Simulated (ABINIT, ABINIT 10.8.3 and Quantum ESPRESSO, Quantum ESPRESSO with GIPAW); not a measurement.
# NMR shieldings of CaS (Oldhamite) in space group Fm-3m by two methods

How well do two plane-wave methods agree on the shieldings of CaS (Oldhamite) in space group Fm-3m?

Program: ABINIT 10.8.3 and Quantum ESPRESSO with GIPAW. Level of theory: DFT, plane-wave PAW; levels as the steps name them. Results are calculated unless marked as measured.

The database entry behind the starting cell differs from later determinations by our own check (0.1 to 0.3 % short, probably kX units), so it need not match the best structure at ambient conditions.

## Step 1: The structure

The structure is cubic, space group Fm-3m (No. 225). The conventional cell has a = 5.686 Å, b = 5.686 Å, c = 5.686 Å, α = 90.00°, β = 90.00°, γ = 90.00°. Nearest to Ca lie 6 S at 2.84 Å. Nearest to S lie 6 Ca at 2.84 Å. Farther neighbours and most contacts between anions are not listed.

## Step 2: GIPAW: ground state

The first road is linear response to a uniform field, which keeps the symmetry and yields every site at once.

A patched development version of Quantum ESPRESSO; PAW files made with ld1.x from the pslibrary 1.0.0 recipes.

Contents of scf.in:

```
&control
  calculation = 'scf'
  prefix = 'x'
  outdir = './tmp/'
  pseudo_dir = './'
/
&system
  ibrav = 0
  nat = 2
  ntyp = 2
  ecutwfc = 55
  ecutrho = 330
  nbnd = 10
/
&electrons
  conv_thr = 1.0d-10
  mixing_beta = 0.7
  electron_maxstep = 100
/
ATOMIC_SPECIES
  Ca 40.078 Ca.pbe-spn-kjpaw_psl.1.0.0-gipaw.UPF
  S 32.060 S.pbe-n-kjpaw_psl.1.0.0-gipaw.UPF
CELL_PARAMETERS angstrom
  0.00000000 2.84300000 2.84300000
  2.84300000 0.00000000 2.84300000
  2.84300000 2.84300000 0.00000000
ATOMIC_POSITIONS crystal
  Ca 0.00000000 0.00000000 0.00000000
  S 0.50000000 0.50000000 0.50000000
K_POINTS automatic
  8 8 8 0 0 0
```

Started as:

```sh
$ mpirun -np 4 pw.x -nk 4 -in scf.in > scf.out
```

Numbers of over 12 decimals in the logs are rounded to 6 here.

Output:

```text
using ibrav=0 with symmetry is DISCOURAGED, use correct ibrav instead

     bravais-lattice index     =            0
     lattice parameter (alat)  =       7.5979  a.u.
     unit-cell volume          =     310.1396 (a.u.)^3
     number of atoms/cell      =            2
     number of atomic types    =            2
     number of electrons       =        16.00
     number of Kohn-Sham states=           10
     kinetic-energy cutoff     =      55.0000  Ry
     charge density cutoff     =     330.0000  Ry
     scf convergence threshold =      1.0E-10
     mixing beta               =       0.7000
     number of iterations used =            8  plain     mixing
     Exchange-correlation= SLA-PW-PBX-PBC
                           (   1   4   3   4   0   0   0)
[...]
Ca               10.00    40.07800     Ca( 1.00)
     S                 6.00    32.06000     S ( 1.00)

     48 Sym. Ops., with inversion, found
[...]
number of k points=    29
[...]
Dense  grid:    31283 G-vectors     FFT dimensions: (  45,  45,  45)

     Smooth grid:    16961 G-vectors     FFT dimensions: (  36,  36,  36)

     Initial potential from superposition of free atoms

     starting charge      15.9951, renormalised to      16.0000
     Starting wfcs are   12 randomized atomic wfcs

     Self-consistent Calculation

     iteration #  1     ecut=    55.00 Ry     beta= 0.70
     Davidson diagonalization with overlap
     ethr =  1.00E-02,  avg # of iterations =  6.3

     Threshold (ethr) on eigenvalues was too large:
     Diagonalizing with lowered threshold

     Davidson diagonalization with overlap
     ethr =  7.82E-04,  avg # of iterations =  6.4

     total energy              =    -200.08681640 Ry
     estimated scf accuracy    <       0.08792592 Ry

     iteration #  2     ecut=    55.00 Ry     beta= 0.70
     Davidson diagonalization with overlap
     ethr =  5.50E-04,  avg # of iterations =  6.7

     total energy              =    -200.11965356 Ry
     estimated scf accuracy    <       0.03821542 Ry

     iteration #  3     ecut=    55.00 Ry     beta= 0.70
[...]
total energy              =    -200.12456317 Ry
     estimated scf accuracy    <       0.00227367 Ry

[...]
c_bands:  1 eigenvalues not converged
     c_bands:  1 eigenvalues not converged
     c_bands:  1 eigenvalues not converged
     c_bands: 7 eigenvalues not converged on the other pools
[...]
c_bands:  1 eigenvalues not converged
     c_bands: 6 eigenvalues not converged on the other pools
[...]
c_bands:  1 eigenvalues not converged
     c_bands: 1 eigenvalues not converged on the other pools
[...]
total energy              =    -200.12822319 Ry
[...]
iteration # 17     ecut=    55.00 Ry     beta= 0.70
     Davidson diagonalization with overlap
     ethr =  1.39E-12,  avg # of iterations =  1.0

     total energy              =    -200.12822319 Ry
     estimated scf accuracy    <          5.8E-10 Ry

     iteration # 18     ecut=    55.00 Ry     beta= 0.70
     Davidson diagonalization with overlap
     ethr =  1.39E-12,  avg # of iterations =  4.2

     The highest empty levels of an scf can be off by 1 eV or more

     End of self-consistent calculation
     [one-electron energies left out]

     highest occupied, lowest unoccupied level (ev):     6.0820    8.4350

!    total energy              =    -200.12822319 Ry
     total all-electron energy =     -2159.500355 Ry
     estimated scf accuracy    <          5.0E-11 Ry

     The total energy is the sum of the following terms:
     one-electron contribution =     -25.31396556 Ry
     hartree contribution      =      18.87321992 Ry
     xc contribution           =     -17.36318642 Ry
     ewald contribution        =     -70.20106092 Ry
     one-center paw contrib.   =    -106.12323022 Ry

     convergence has been achieved in  18 iterations
[...]
JOB DONE.
```

Elapsed: 19 s, on 4 MPI ranks of Intel Xeon at 2.70GHz, shared host; peak memory 0.44 GiB.

## Step 3: GIPAW: response

Contents of nmr.in:

```
&inputgipaw
  job = 'nmr'
  prefix = 'x'
  tmp_dir = './tmp/'
  restart_mode = 'from_scratch'
  verbosity = 'low'
  q_gipaw = 0.01
  spline_ps = .true.
  conv_threshold = 1.0d-14
  use_nmr_macroscopic_shape = .false.
  pawproj(1) = .true.
  pawproj(2) = .true.
/
```

Started as:

```sh
$ mpirun -np 4 gipaw.x -in nmr.in > nmr.out
```

Output:

```text
[banner, memory and clock lines left out]
[a note of our patched build left out]

     Parallelizing q-star over 1 images

     IMPORTANT: XC functional enforced from input :
     Exchange-correlation= PBE
                           (   1   4   3   4   0   0   0)
     Any further DFT definition will be discarded
     Please, verify this is what you really want

[...]
projs nearly linearly dependent: l=0  n1,n2= 1, 2  s=  0.99170024
[...]
alpha_pv=     78.4020 eV

     spline_ps is .false., expect some extrapolation errors

     q-space interpolation up to    66.00 Rydberg

     GIPAW job: nmr
     NMR macroscopic correction: no
[...]
Computing the magnetic susceptibility     isolve=0    ethr=  0.1000E-13
     Starting from scratch
     k-point #    1 of    29      pool #  1    cpu time:       1.6
     c_bands:  2 eigenvalues not converged
     c_bands:  2 eigenvalues not converged
     c_bands:  1 eigenvalues not converged
     c_bands:  1 eigenvalues not converged
     c_bands:  2 eigenvalues not converged
     c_bands:  2 eigenvalues not converged
[...]
c_bands:  1 eigenvalues not converged
     c_bands:  1 eigenvalues not converged
     c_bands:  1 eigenvalues not converged
     c_bands:  1 eigenvalues not converged
     c_bands:  1 eigenvalues not converged
[...]
c_bands:  1 eigenvalues not converged
     c_bands:  1 eigenvalues not converged
     c_bands:  1 eigenvalues not converged
     c_bands:  1 eigenvalues not converged
     c_bands:  1 eigenvalues not converged
[...]
c_bands:  1 eigenvalues not converged
     c_bands:  1 eigenvalues not converged
     c_bands:  1 eigenvalues not converged
     c_bands:  1 eigenvalues not converged
[...]
c_bands:  1 eigenvalues not converged
[...]
ATTENTION: ik=  10  ibnd= 10  eigenvalues differ too much!
        12.1344     11.8800
     ATTENTION: ik=  10  ibnd= 10  eigenvalues differ too much!
        12.1344     11.8426
     ATTENTION: ik=  10  ibnd= 10  eigenvalues differ too much!
        12.1344     11.9184
     ATTENTION: ik=  10  ibnd= 10  eigenvalues differ too much!
        12.1344     11.8524
     c_bands:  1 eigenvalues not converged
     ATTENTION: ik=  10  ibnd= 10  eigenvalues differ too much!
        12.1344     11.9127
     c_bands:  1 eigenvalues not converged
     ATTENTION: ik=  10  ibnd= 10  eigenvalues differ too much!
        12.1344     11.9127
     ATTENTION: ik=  10  ibnd= 10  eigenvalues differ too much!
        12.1344     11.8524
[...]
ATTENTION: ik=  12  ibnd= 10  eigenvalues differ too much!
        10.9356     10.6168
     ATTENTION: ik=  12  ibnd= 10  eigenvalues differ too much!
        10.9356     10.6190
     ATTENTION: ik=  12  ibnd= 10  eigenvalues differ too much!
        10.9356     10.6190
     ATTENTION: ik=  12  ibnd= 10  eigenvalues differ too much!
        10.9356     10.6061
     ATTENTION: ik=  12  ibnd= 10  eigenvalues differ too much!
        10.9356     10.6550
     ATTENTION: ik=  12  ibnd= 10  eigenvalues differ too much!
        10.9356     10.6550
     ATTENTION: ik=  12  ibnd= 10  eigenvalues differ too much!
        10.9356     10.6061
[...]
c_bands:  1 eigenvalues not converged
     c_bands:  1 eigenvalues not converged
     c_bands:  1 eigenvalues not converged
[...]
ATTENTION: ik=  14  ibnd= 10  eigenvalues differ too much!
        11.9543     11.6690
     ATTENTION: ik=  14  ibnd= 10  eigenvalues differ too much!
        11.9543     11.6916
     ATTENTION: ik=  14  ibnd= 10  eigenvalues differ too much!
        11.9543     11.6457
     ATTENTION: ik=  14  ibnd= 10  eigenvalues differ too much!
        11.9543     11.7027
     ATTENTION: ik=  14  ibnd= 10  eigenvalues differ too much!
        11.9543     11.6334
     ATTENTION: ik=  14  ibnd= 10  eigenvalues differ too much!
[...]
c_bands:  1 eigenvalues not converged
     c_bands:  1 eigenvalues not converged
     c_bands:  1 eigenvalues not converged
[...]
c_bands:  1 eigenvalues not converged
     c_bands:  1 eigenvalues not converged
     c_bands:  1 eigenvalues not converged
[...]
ATTENTION: ik=  18  ibnd= 10  eigenvalues differ too much!
        11.9800     11.5496
     ATTENTION: ik=  18  ibnd= 10  eigenvalues differ too much!
        11.9800     11.5668
     ATTENTION: ik=  18  ibnd= 10  eigenvalues differ too much!
        11.9800     11.5316
     ATTENTION: ik=  18  ibnd= 10  eigenvalues differ too much!
        11.9800     11.5522
     ATTENTION: ik=  18  ibnd= 10  eigenvalues differ too much!
        11.9800     11.5522
     ATTENTION: ik=  18  ibnd= 10  eigenvalues differ too much!
        11.9800     11.5522
     ATTENTION: ik=  18  ibnd= 10  eigenvalues differ too much!
        11.9800     11.5522
[...]
c_bands:  1 eigenvalues not converged
     c_bands:  1 eigenvalues not converged
     c_bands:  1 eigenvalues not converged
     c_bands:  1 eigenvalues not converged
     c_bands:  1 eigenvalues not converged
[...]
ATTENTION: ik=  21  ibnd= 10  eigenvalues differ too much!
        12.1243     11.6887
     ATTENTION: ik=  21  ibnd= 10  eigenvalues differ too much!
        12.1243     11.6880
     ATTENTION: ik=  21  ibnd= 10  eigenvalues differ too much!
        12.1243     11.6880
     ATTENTION: ik=  21  ibnd= 10  eigenvalues differ too much!
        12.1243     11.6912
     ATTENTION: ik=  21  ibnd= 10  eigenvalues differ too much!
        12.1243     11.6912
     ATTENTION: ik=  21  ibnd= 10  eigenvalues differ too much!
        12.1243     11.6912
     ATTENTION: ik=  21  ibnd= 10  eigenvalues differ too much!
        12.1243     11.6912
[...]
End of magnetic susceptibility calculation

     f-sum rule (1st term):
           -16.9822         -0.0000         -0.0000
            -0.0000        -16.9822         -0.0000
            -0.0000         -0.0000        -16.9822

     f-sum rule (2nd term):
            -0.3908          0.0000          0.0000
             0.0000         -0.3908         -0.0000
            -0.0000         -0.0000         -0.3908

     f-sum rule (should be   -17.3719):
           -17.3731         -0.0000         -0.0000
            -0.0000        -17.3731         -0.0000
            -0.0000         -0.0000        -17.3731

[... susceptibilities left out ...]
     Contributions to the NMR chemical shifts: -------------------------------

     Macroscopic shape contribution in ppm:                    0.00
             0.0000          0.0000          0.0000
             0.0000          0.0000          0.0000
             0.0000          0.0000          0.0000

     Core contribution in ppm:

     Atom  1  Ca  pos: (  0.000000  0.000000  0.000000)  core sigma:        1265.05
     Atom  2  S   pos: (  0.707107  0.707107  0.707107)  core sigma:         979.79

     Bare contribution in ppm:

     Atom  1  Ca  pos: (  0.000000  0.000000  0.000000)  bare sigma:          66.54
[...]
Atom  2  S   pos: (  0.707107  0.707107  0.707107)  bare sigma:          16.34
[...]
Diamagnetic contribution in ppm:

     Atom  1  Ca  pos: (  0.000000  0.000000  0.000000)  dia sigma:          -4.15
[...]
Atom  2  S   pos: (  0.707107  0.707107  0.707107)  dia sigma:          -5.31
[...]
Paramagnetic contribution in ppm:

     Atom  1  Ca  pos: (  0.000000  0.000000  0.000000)  para sigma:        -627.96
[...]
Atom  2  S   pos: (  0.707107  0.707107  0.707107)  para sigma:        -749.84
[...]
Paramagnetic US occ-occ contribution in ppm:

     Atom  1  Ca  pos: (  0.000000  0.000000  0.000000)  para_oo sigma:          -1.27
[...]
Atom  2  S   pos: (  0.707107  0.707107  0.707107)  para_oo sigma:           2.54
[...]
Paramagnetic US L_R Q_R contribution in ppm:

     Atom  1  Ca  pos: (  0.000000  0.000000  0.000000)  para_lq sigma:         276.07
[...]
Atom  2  S   pos: (  0.707107  0.707107  0.707107)  para_lq sigma:         104.70
[...]
Total NMR chemical shifts in ppm: ---------------------------------------
     (adopting the Simpson convention for anisotropy and asymmetry)-----------

     Atom  1  Ca  pos: (  0.000000  0.000000  0.000000)  Total sigma:         974.28
[...]
Ca      1    anisotropy:      0.00    eta:    0.0000
[...]
Atom  2  S   pos: (  0.707107  0.707107  0.707107)  Total sigma:         348.23
[...]
S       2    anisotropy:      0.00    eta:    0.0000
[...]
```

Wall time 2.3 min (4 MPI ranks); peak memory 0.31 GiB; 9.2 min of CPU time.

(Continued in part 2 of 2.)

[Banner, clock, file and dataset-listing lines were taken out of the logs.]

[Logs are printed without paths, hosts, clocks, repeated set-up lines and the standing remarks that a program may print on its own settings, such as how far it seeks lower states.]

[Hosts, paths, dates, database ids (printed as entryN), source tags and the programs' standing remarks are cut or masked in the printed files.]

[This study's Quantum ESPRESSO runs used a patched development version (8.0dev).]
